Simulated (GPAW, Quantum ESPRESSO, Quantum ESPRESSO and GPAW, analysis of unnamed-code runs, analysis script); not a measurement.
**Do two programs agree on Mg_Al in AlP (F-43m)? (Quantum ESPRESSO and GPAW)**

How far apart do two plane-wave programs put the levels and formation energies of Mg_Al in AlP (F-43m)? Both take a cell of 54 host atoms with 1 Al taken out and 1 Mg put in.

Calculated with Quantum ESPRESSO and GPAW; two programs on one cell.

## 1. The structure

The cell holds 54 atoms: 26 Al, 27 P and 1 Mg. Its edges and angles: a = 11.598 Å, b = 11.598 Å, c = 11.598 Å, α = 60.0°, β = 60.0°, γ = 60.0°. It derives from AlP (space group F-43m). Nearest the centre at fractional (0.333, 0.667, 0.667): Mg35 at 0.00 Å, P30 at 2.37 Å, P34 at 2.37 Å, P18 at 2.37 Å, P36 at 2.37 Å, Al53 at 3.87 Å, Al47 at 3.87 Å, Al51 at 3.87 Å.

Structure file:

```xyz
54
Lattice="0.0000 8.2014 8.2014 8.2014 0.0000 8.2014 8.2014 8.2014 0.0000" Properties=species:S:1:pos:R:3 pbc="T T T"
Al    0.0000    0.0000    0.0000
P     1.3669    1.3669    1.3669
Al    2.7338    2.7338    0.0000
P     4.1007    4.1007    1.3669
Al    5.4676    5.4676    0.0000
P     6.8345    6.8345    1.3669
Al    2.7338    0.0000    2.7338
P     4.1007    1.3669    4.1007
Al    5.4676    2.7338    2.7338
P     6.8345    4.1007    4.1007
Al    8.2014    5.4676    2.7338
P     9.5683    6.8345    4.1007
Al    5.4676    0.0000    5.4676
P     6.8345    1.3669    6.8345
Al    8.2014    2.7338    5.4676
P     9.5683    4.1007    6.8345
Al   10.9352    5.4676    5.4676
P    12.3020    6.8345    6.8345
Al    0.0000    2.7338    2.7338
P     1.3669    4.1007    4.1007
Al    2.7338    5.4676    2.7338
P     4.1007    6.8345    4.1007
Al    5.4676    8.2014    2.7338
P     6.8345    9.5683    4.1007
Al    2.7338    2.7338    5.4676
P     4.1007    4.1007    6.8345
Al    5.4676    5.4676    5.4676
P     6.8345    6.8345    6.8345
Al    8.2014    8.2014    5.4676
P     9.5683    9.5683    6.8345
Al    5.4676    2.7338    8.2014
P     6.8345    4.1007    9.5683
Al    8.2014    5.4676    8.2014
P     9.5683    6.8345    9.5683
Mg   10.9352    8.2014    8.2014
P    12.3020    9.5683    9.5683
Al    0.0000    5.4676    5.4676
P     1.3669    6.8345    6.8345
Al    2.7338    8.2014    5.4676
P     4.1007    9.5683    6.8345
Al    5.4676   10.9352    5.4676
P     6.8345   12.3020    6.8345
Al    2.7338    5.4676    8.2014
P     4.1007    6.8345    9.5683
Al    5.4676    8.2014    8.2014
P     6.8345    9.5683    9.5683
Al    8.2014   10.9352    8.2014
P     9.5683   12.3020    9.5683
Al    5.4676    5.4676   10.9352
P     6.8345    6.8345   12.3020
Al    8.2014    8.2014   10.9352
P     9.5683    9.5683   12.3020
Al   10.9352   10.9352   10.9352
P    12.3020   12.3020   12.3020
```

Screening for the image-charge correction: ε∞ = 8.58, ε0 = 10.80, from a response run on this crystal (DFPT, PBEsol, ph.x of Quantum ESPRESSO) at that run's own cell.

The cell's shortest repeat is 11.6 Å.

## 2. Quantum ESPRESSO: the charge states

Each charge needs its own total energy at its own relaxed structure. The first state starts from small random displacements of the atoms near the defect, and the others from the structure of a charge already relaxed. A uniform background keeps charged cells neutral.

Method: Quantum ESPRESSO plane-wave DFT, PBEsol, GBRV 1.5 PBEsol potentials. One state in full; the table below says how the others differ.

Input file pw.in:

```
&CONTROL
  calculation = 'relax'
  prefix = 'pwscf'
  outdir = './tmp'
  pseudo_dir = './pseudo'
  tprnfor = .true.
  disk_io = 'low'
  nstep = 70
  forc_conv_thr = 0.00097
  etot_conv_thr = 0.0001
/
&SYSTEM
  ibrav = 0
  nat = 54
  ntyp = 3
  ecutwfc = 40
  ecutrho = 324
  nbnd = 116
  occupations = 'fixed'
  tot_charge = -1
  nosym = .true.
/
&ELECTRONS
  conv_thr = 5d-08
  electron_maxstep = 100
  mixing_beta = 0.5
/
&IONS
  ion_dynamics = 'bfgs'
/
ATOMIC_SPECIES
Al    26.9815 al_pbesol_v1.uspp.F.UPF
P     30.9738 p_pbesol_v1.5.uspp.F.UPF
Mg    24.3050 mg_pbesol_v1.4.uspp.F.UPF
CELL_PARAMETERS angstrom
   0.0000000000    8.2013631476    8.2013631476
   8.2013631476    0.0000000000    8.2013631476
   8.2013631476    8.2013631476    0.0000000000
ATOMIC_POSITIONS crystal
Al     0.0000000000    0.0000000000    0.0000000000
P      0.0833333334    0.0833333334    0.0833333334
[... 14 atom lines left out ...]
Al     0.0000000000    0.6666666667    0.6666666667
P      0.0784882467    0.7528386253    0.7496574430
[... 4 atom lines left out ...]
Al     0.3333333333    0.0000000000    0.6666666667
[... 5 atom lines left out ...]
Al     0.3333333333    0.3333333333    0.6666666667
P      0.4125886992    0.4164483295    0.7497752550
[... 2 atom lines left out ...]
Al     0.3333333333    0.6666666667    0.3333333333
P      0.4132542241    0.7486776416    0.4165275433
Mg     0.3334929099    0.6681227690    0.6699647366
P      0.4143464564    0.7551692398    0.7492843547
[... 10 atom lines left out ...]
Al     0.6666666667    0.3333333333    0.6666666667
[... 3 atom lines left out ...]
Al     0.6666666667    0.6666666667    0.3333333333
[... 1 atom line left out ...]
Al     0.6666666667    0.6666666667    0.6666666667
P      0.7500000000    0.7500000000    0.7500000000
K_POINTS crystal
1
0.25 0.25 0.25 1.0
```

Input file pp_potential.in:

```
&INPUTPP
  prefix = 'pwscf'
  outdir = './tmp'
  filplot = 'potential.dat'
  plot_num = 11
/
&PLOT
  nfile = 1
  filepp(1) = 'potential.dat'
  iflag = 3
  output_format = 6
  fileout = 'potential.cube'
/
```

On the command line:

```console
OMP_NUM_THREADS=1 mpirun -n 4 pw.x -in pw.in > pw.out
OMP_NUM_THREADS=1 mpirun -n 4 pp.x -in pp_potential.in > pp_potential.out
```

Log:

```text
[shortened: banners, details of potentials and solvers, and blank lines are left out]
     bravais-lattice index     =            0
     lattice parameter (alat)  =      21.9179  a.u.
     unit-cell volume          =    7445.3432 (a.u.)^3
     number of atoms/cell      =           54
     number of atomic types    =            3
     number of electrons       =       224.00
     number of Kohn-Sham states=          116
     kinetic-energy cutoff     =      40.0000  Ry
     charge density cutoff     =     324.0000  Ry
     scf convergence threshold =      5.0E-08
     mixing beta               =       0.5000
     number of iterations used =            8  plain     mixing
     energy convergence thresh.=      1.0E-04
     force convergence thresh. =      9.7E-04
     Exchange-correlation= SLA  PW   PSX  PSC
                           (   1   4  10   8   0   0   0)
     nstep                     =           70
     crystal axes: (cart. coord. in units of alat)
               a(1) = (   0.000000   0.707107   0.707107 )
[...]
total energy              =    -717.76211354 Ry
     estimated scf accuracy    <          1.5E-09 Ry
     iteration #  7     ecut=    40.00 Ry     beta= 0.50
[...]
k = 0.1768 0.1768 0.1768 ( 31782 PWs)   bands (ev):
   -68.8098 -35.7852 -35.7814 -35.7803  -6.4913  -5.9098  -5.5728  -5.5725
[...]
highest occupied, lowest unoccupied level (ev):     5.0353    6.9732
!    total energy              =    -717.76211354 Ry
     estimated scf accuracy    <          6.3E-11 Ry
[...]
convergence has been achieved in   7 iterations
     Forces acting on atoms (cartesian axes, Ry/au):
     atom    1 type  1   force =    -0.00017867   -0.00014431    0.00009163
[...]
Total force =     0.003049     Total SCF correction =     0.000017
[...]
bfgs converged in   9 scf cycles and   8 bfgs steps
[...]
End of BFGS Geometry Optimization
     Final energy             =    -717.7621135389 Ry
[...]
ATOMIC_POSITIONS (crystal)
Al               0.0003321743       -0.0005099717       -0.0004474896
[...]
JOB DONE.
```

It took 11 min on 4 MPI ranks of Arm Neoverse V2, shared host; peak memory 3.8 GiB; 46 min of CPU time.

The runs, on 4 MPI ranks of Arm Neoverse V2, shared host:

```
charge  moment held (μB)                      k-points   occupations        outcome  force calls  largest force component (eV/Å)     time
    −1           no spin        one point at (¼, ¼, ¼)         fixed      converged            9                           0.022   11 min
    −1           no spin  2×2×2 shifted by half a step         fixed      converged            1                            0.12  5.3 min
     0                 1        one point at (¼, ¼, ¼)         fixed  not converged            -                               -   18 min
     0                 1        one point at (¼, ¼, ¼)  0.01 eV wide      converged           10                           0.021   27 min
     0                 1  2×2×2 shifted by half a step  0.01 eV wide      converged            1                            0.12   10 min
```

## 3. GPAW: the charge states

Each charge needs its own total energy at its own relaxed structure. GPAW starts from the structures that Quantum ESPRESSO relaxed in the same cell. A uniform background keeps charged cells neutral.

Method: GPAW plane-wave PAW DFT, PBEsol. One state in full; the table below says how the others differ.

Input file run.py:

```python
import numpy as np
from ase.io import read, write
from ase.parallel import parprint, world
from gpaw import GPAW, PW
from gpaw import setup_paths
from ase.optimize import BFGS

setup_paths.insert(0, '.')
atoms = read('POSCAR')
calc = GPAW(mode=PW(550),
            xc='PBEsol',
            kpts=[[0.25, 0.25, 0.25]],
            charge=-1,
            occupations={'name': 'fermi-dirac', 'width': 0.001},
            nbands=120,
            convergence={'density': 1e-05, 'forces': 0.001},
            maxiter=150,
            symmetry='off',
            txt='gpaw.txt')
atoms.calc = calc
opt = BFGS(atoms, trajectory='relax.traj', logfile='-')
done = opt.run(fmax=0.025, steps=80)
parprint('Converged:', done)
energy = atoms.get_potential_energy()
forces = atoms.get_forces()
parprint(f'Energy: {energy:.6f} eV, largest force {np.linalg.norm(forces, axis=1).max():.4f} eV/A')
calc.write('gs.gpw')
write('final.xyz', atoms)
for s in range(calc.get_number_of_spins()):
    parprint('Levels (eV), spin', s, calc.get_eigenvalues(kpt=0, spin=s)[-16:].round(3))
field = calc.get_electrostatic_potential()
if world.rank == 0:
    np.save('potential.npy', field)
field = calc.get_pseudo_density()
if world.rank == 0:
    np.save('density.npy', field)
```

Input file POSCAR:

```
Al P  Al P  Al P  Al P  Al P  Al P  Al P  Al P  Al P  Al P  Al P  Al P  Al P  Al P  Al P  Al P  Al P  Mg P  Al P  Al P  Al P  Al P  Al P  Al P  Al P  Al P  Al P 
 1.0000000000000000
     0.0000000000000000    8.2013631478790092    8.2013631478790092
     8.2013631478790092    0.0000000000000000    8.2013631478790092
     8.2013631478790092    8.2013631478790092    0.0000000000000000
 Al  P   Al  P   Al  P   Al  P   Al  P   Al  P   Al  P   Al  P   Al  P   Al  P   Al  P   Al  P   Al  P   Al  P   Al  P   Al  P   Al  P   Mg  P   Al  P   Al  P   Al  P   Al  P   Al  P   Al  P   Al  P   Al  P   Al  P  
   1   1   1   1   1   1   1   1   1   1   1   1   1   1   1   1   1   1   1   1   1   1   1   1   1   1   1   1   1   1   1   1   1   1   1   1   1   1   1   1   1   1   1   1   1   1   1   1   1   1   1   1   1   1
Direct
  0.0003321742952272 -0.0005099717041398 -0.0004474896363424
  0.0835683920177651  0.0833351387600123  0.0833313434620136
[... 15 atom lines left out ...]
  0.0718382699633246  0.7542788763608116  0.7537003225497139
[... 2 atom lines left out ...]
  0.3346285095199285 -0.0019604855429867  0.3321729192996254
[... 3 atom lines left out ...]
  0.3345215790855979  0.3319756566817266 -0.0015253839299305
[... 3 atom lines left out ...]
  0.3342994315944655  0.3321772563686895  0.6678079623461365
  0.4191303352177922  0.4071336439900545  0.7534799820484012
  0.3344899169328419  0.6681335244506256 -0.0016045758591307
[... 2 atom lines left out ...]
  0.4192052880499246  0.7530217474292281  0.4074608164823652
  0.3320570139485140  0.6674995810872658  0.6679059950344937
  0.4200225757573190  0.7548272123108255  0.7537416637663651
[... 10 atom lines left out ...]
  0.6641381765836052  0.3325554252330875  0.6681382365629103
[... 3 atom lines left out ...]
  0.6642375723068631  0.6680748674621941  0.3324684404128687
[... 1 atom line left out ...]
  0.6647111152474928  0.6681850906981327  0.6679237408139052
  0.7500430057983712  0.7496432527859752  0.7496301156896286
```

On the command line:

```console
gpaw-setup -f PBEsol Al Mg P
OMP_NUM_THREADS=1 mpirun -n 4 gpaw python run.py > stdout
```

Log:

```text
[shortened: banners, details of potentials and solvers, and blank lines are left out]
Input parameters:
  mode=PW(ecut=550.0),
  charge=-1,
  convergence={'density': 1e-05, 'forces': 0.001},
  kpts=KPoints(kpts=array([[0.25, 0.25, 0.25]])),
  maxiter=150,
  nbands=120,
  occupations=Occupations(name='fermi-dirac', width=0.001),
  symmetry=Symmetry(point_group=False, time_reversal=False),
  xc=XC(name='PBEsol')
Atoms  # Å, Bohr magnetons
|    | symbol |         x |         y |         z |    initial magnetic moments |
|  0 |     Al | -0.007852 | -0.000946 | -0.001458 | ( 0.0000,  0.0000,  0.0000) |
[...]
Unit cell  # Å
| periodic |        x |        y |        z |   lengths |    angles |
|      yes | 0.000000 | 8.201363 | 8.201363 | 11.598479 | 60.000000 |
|      yes | 8.201363 | 0.000000 | 8.201363 | 11.598479 | 60.000000 |
|      yes | 8.201363 | 8.201363 | 0.000000 | 11.598479 | 60.000000 |
Number of symmetries: 1
[...]
Fermi level: 5.590
[...]
| band index |      eig [eV] | occ [0-2] |
|          0 |       -69.703 |     2.000 |
[...]
Gap: 1.938 eV
[...]
Forces  # eV/Ang
|        x |        y |        z |
| -0.00511 | -0.00400 |  0.00205 |  # Al   0
[...]
SCF iterations
|iter     | |      energy | eigst |  dens |force |
[...]
Converged in 8 steps
[...]
Energy contributions relative to reference atoms: (reference = -427527.083288)
Energy contributions:
  Kinetic:         434.979895
  Coulomb:        -364.588321
  Zero:             -0.583944
  External:          0.000000
  Xc:             -353.047568
  Entropy:          -0.000000
[...]
Free energy:    -283.239938
  Extrapolated:   -283.239938
[...]
Fermi level: 5.590
[...]
| band index |      eig [eV] | occ [0-2] |
|          0 |       -69.695 |     2.000 |
[...]
Gap: 1.939 eV
[...]
Forces  # eV/Ang
|        x |        y |        z |
|  0.00262 | -0.00088 |  0.00028 |  # Al   0
[key lines of the parts left out:]
dipole moment: (164.572371, 78.722345, 79.006431)  # |e|*Ang
```

Hardware: 4 MPI ranks.

The runs, on 4 MPI ranks of Arm Neoverse V2, shared host:

```
charge  moment held (μB)                      k-points    occupations    outcome  force calls  largest force component (eV/Å)
    −1           no spin        one point at (¼, ¼, ¼)  0.001 eV wide  converged            3                           0.017
    −1           no spin  2×2×2 shifted by half a step  0.001 eV wide  converged            1                           0.097
     0                 1        one point at (¼, ¼, ¼)   0.01 eV wide  converged            3                           0.019
     0                 1  2×2×2 shifted by half a step   0.01 eV wide  converged            1                            0.11
```

## 4. Corrections

A charged cell interacts with its periodic copies and the background. The energy of a point charge, screened by the host's static dielectric constant, removes the leading part. The potential at far atoms (Gaussian weight of 0.7 Å), less the host's and less the model's, gives a shift, which enters times the charge. Each program has its own host run, band edges and elemental references.

Quantum ESPRESSO, by state, in eV:

```
charge  moment (μB)  energy over the host, electrons at the valence top  point-charge term  shift at far sites  its spread  correction
    −1            0                                            -1610.20              0.186               0.013       0.017       0.174
     0            1                                            -1610.22              0.000              -0.049       0.010       0.000
```

GPAW, by state, in eV:

```
charge  moment (μB)  energy over the host, electrons at the valence top  point-charge term  shift at far sites  its spread  correction
    −1            0                                               3.655              0.186              -0.015       0.017       0.201
     0            1                                               3.665              0.000              -0.075       0.009       0.000
```

## 5. Side by side

Gap and levels in eV, each from its own valence top; in brackets without the correction:

```
         program    gap          (0/−1)
Quantum ESPRESSO  1.450   0.187 (0.014)
            GPAW  1.446  0.191 (-0.011)
```

Formation energies in eV, Fermi level at the valence top, the exchanged atoms taken from or given to their elements:

```
charge  Quantum ESPRESSO   GPAW  difference
     0             1.405  1.405       0.000
    −1             1.592  1.596       0.004
```

## 6. Summary of results

| Property | Result |
| --- | --- |
| difference in the gap | 0.004 eV |
| largest difference in a level | 0.004 eV |
| largest difference in a formation energy | 0.004 eV |

In words: The corrected levels differ by at most 0.004 eV, the gaps by 0.004 eV and the formation energies by 0.004 eV. Quantum ESPRESSO gives (0/−1) at 0.19 eV from the valence top, in doubt (see the remarks), in a gap of 1.45 eV (charges −1 to 0 were run). GPAW gives (0/−1) at 0.19 eV from the valence top, in doubt (see the remarks), in a gap of 1.45 eV (charges −1 to 0 were run). From the first structures the second relaxations gained under 0.001 eV. The remarks that follow take the numbers of Quantum ESPRESSO. (0/−1) stands at 0.19 eV corrected and at 0.06 eV with the shift of the neutral cell alone; the second value is within 0.25 eV of a band edge or past it. The correction assumes a bound carrier. At charge 0 the farther half of the atoms holds 39 % of the site moments, so the unpaired carrier is spread over the cell. At charge 0 the lowest empty level stands within 0.1 eV of the host's valence top or under it, so that hole isn't clearly bound. At the relaxations' single k-point the defect-free supercell missed the unit cell's energy by 0.09 eV an atom, so the energies were taken again on a 2×2×2 mesh, where forces reach 0.12 eV/Å: the structures are not quite minima there. Under P-rich conditions the lowest formation energy of the charges run is negative for Fermi levels from 0.45 to 1.45 eV. The foreign element is taken from its own standard phase; compounds that it forms with the host's elements would lower its chemical potential, for oxides and fluorides by several eV, and raise these energies as much. Core time for the states listed: 4.8 h with Quantum ESPRESSO, the first from displaced ideal sites and the others chained to it, on shared hosts. Agreement tests the programs, not the model: both share the functional, the cell, the sampling and the correction. Keep in mind: PBEsol makes the gap too small and tends to spread out bound carriers; force components of up to 0.12 eV/Å remain in a run at the final settings.

[Logs are printed without paths, hosts, clocks, repeated set-up lines and the standing remarks that a program may print on its own settings, such as how far it seeks lower states.]

[Hosts, paths, dates, database ids (printed as entryN), source tags and the programs' standing remarks are cut or masked in the printed files.]

[Where a table of states has a column of steps, it counts the stored structures, which are thinned; the runs took as many ionic steps or more.]

[For some hosts the program warned that the k-mesh of the response run may be too coarse for force constants and the static dielectric constant; such warnings are not shown here.]

[This study's Quantum ESPRESSO runs used version 7.5.]
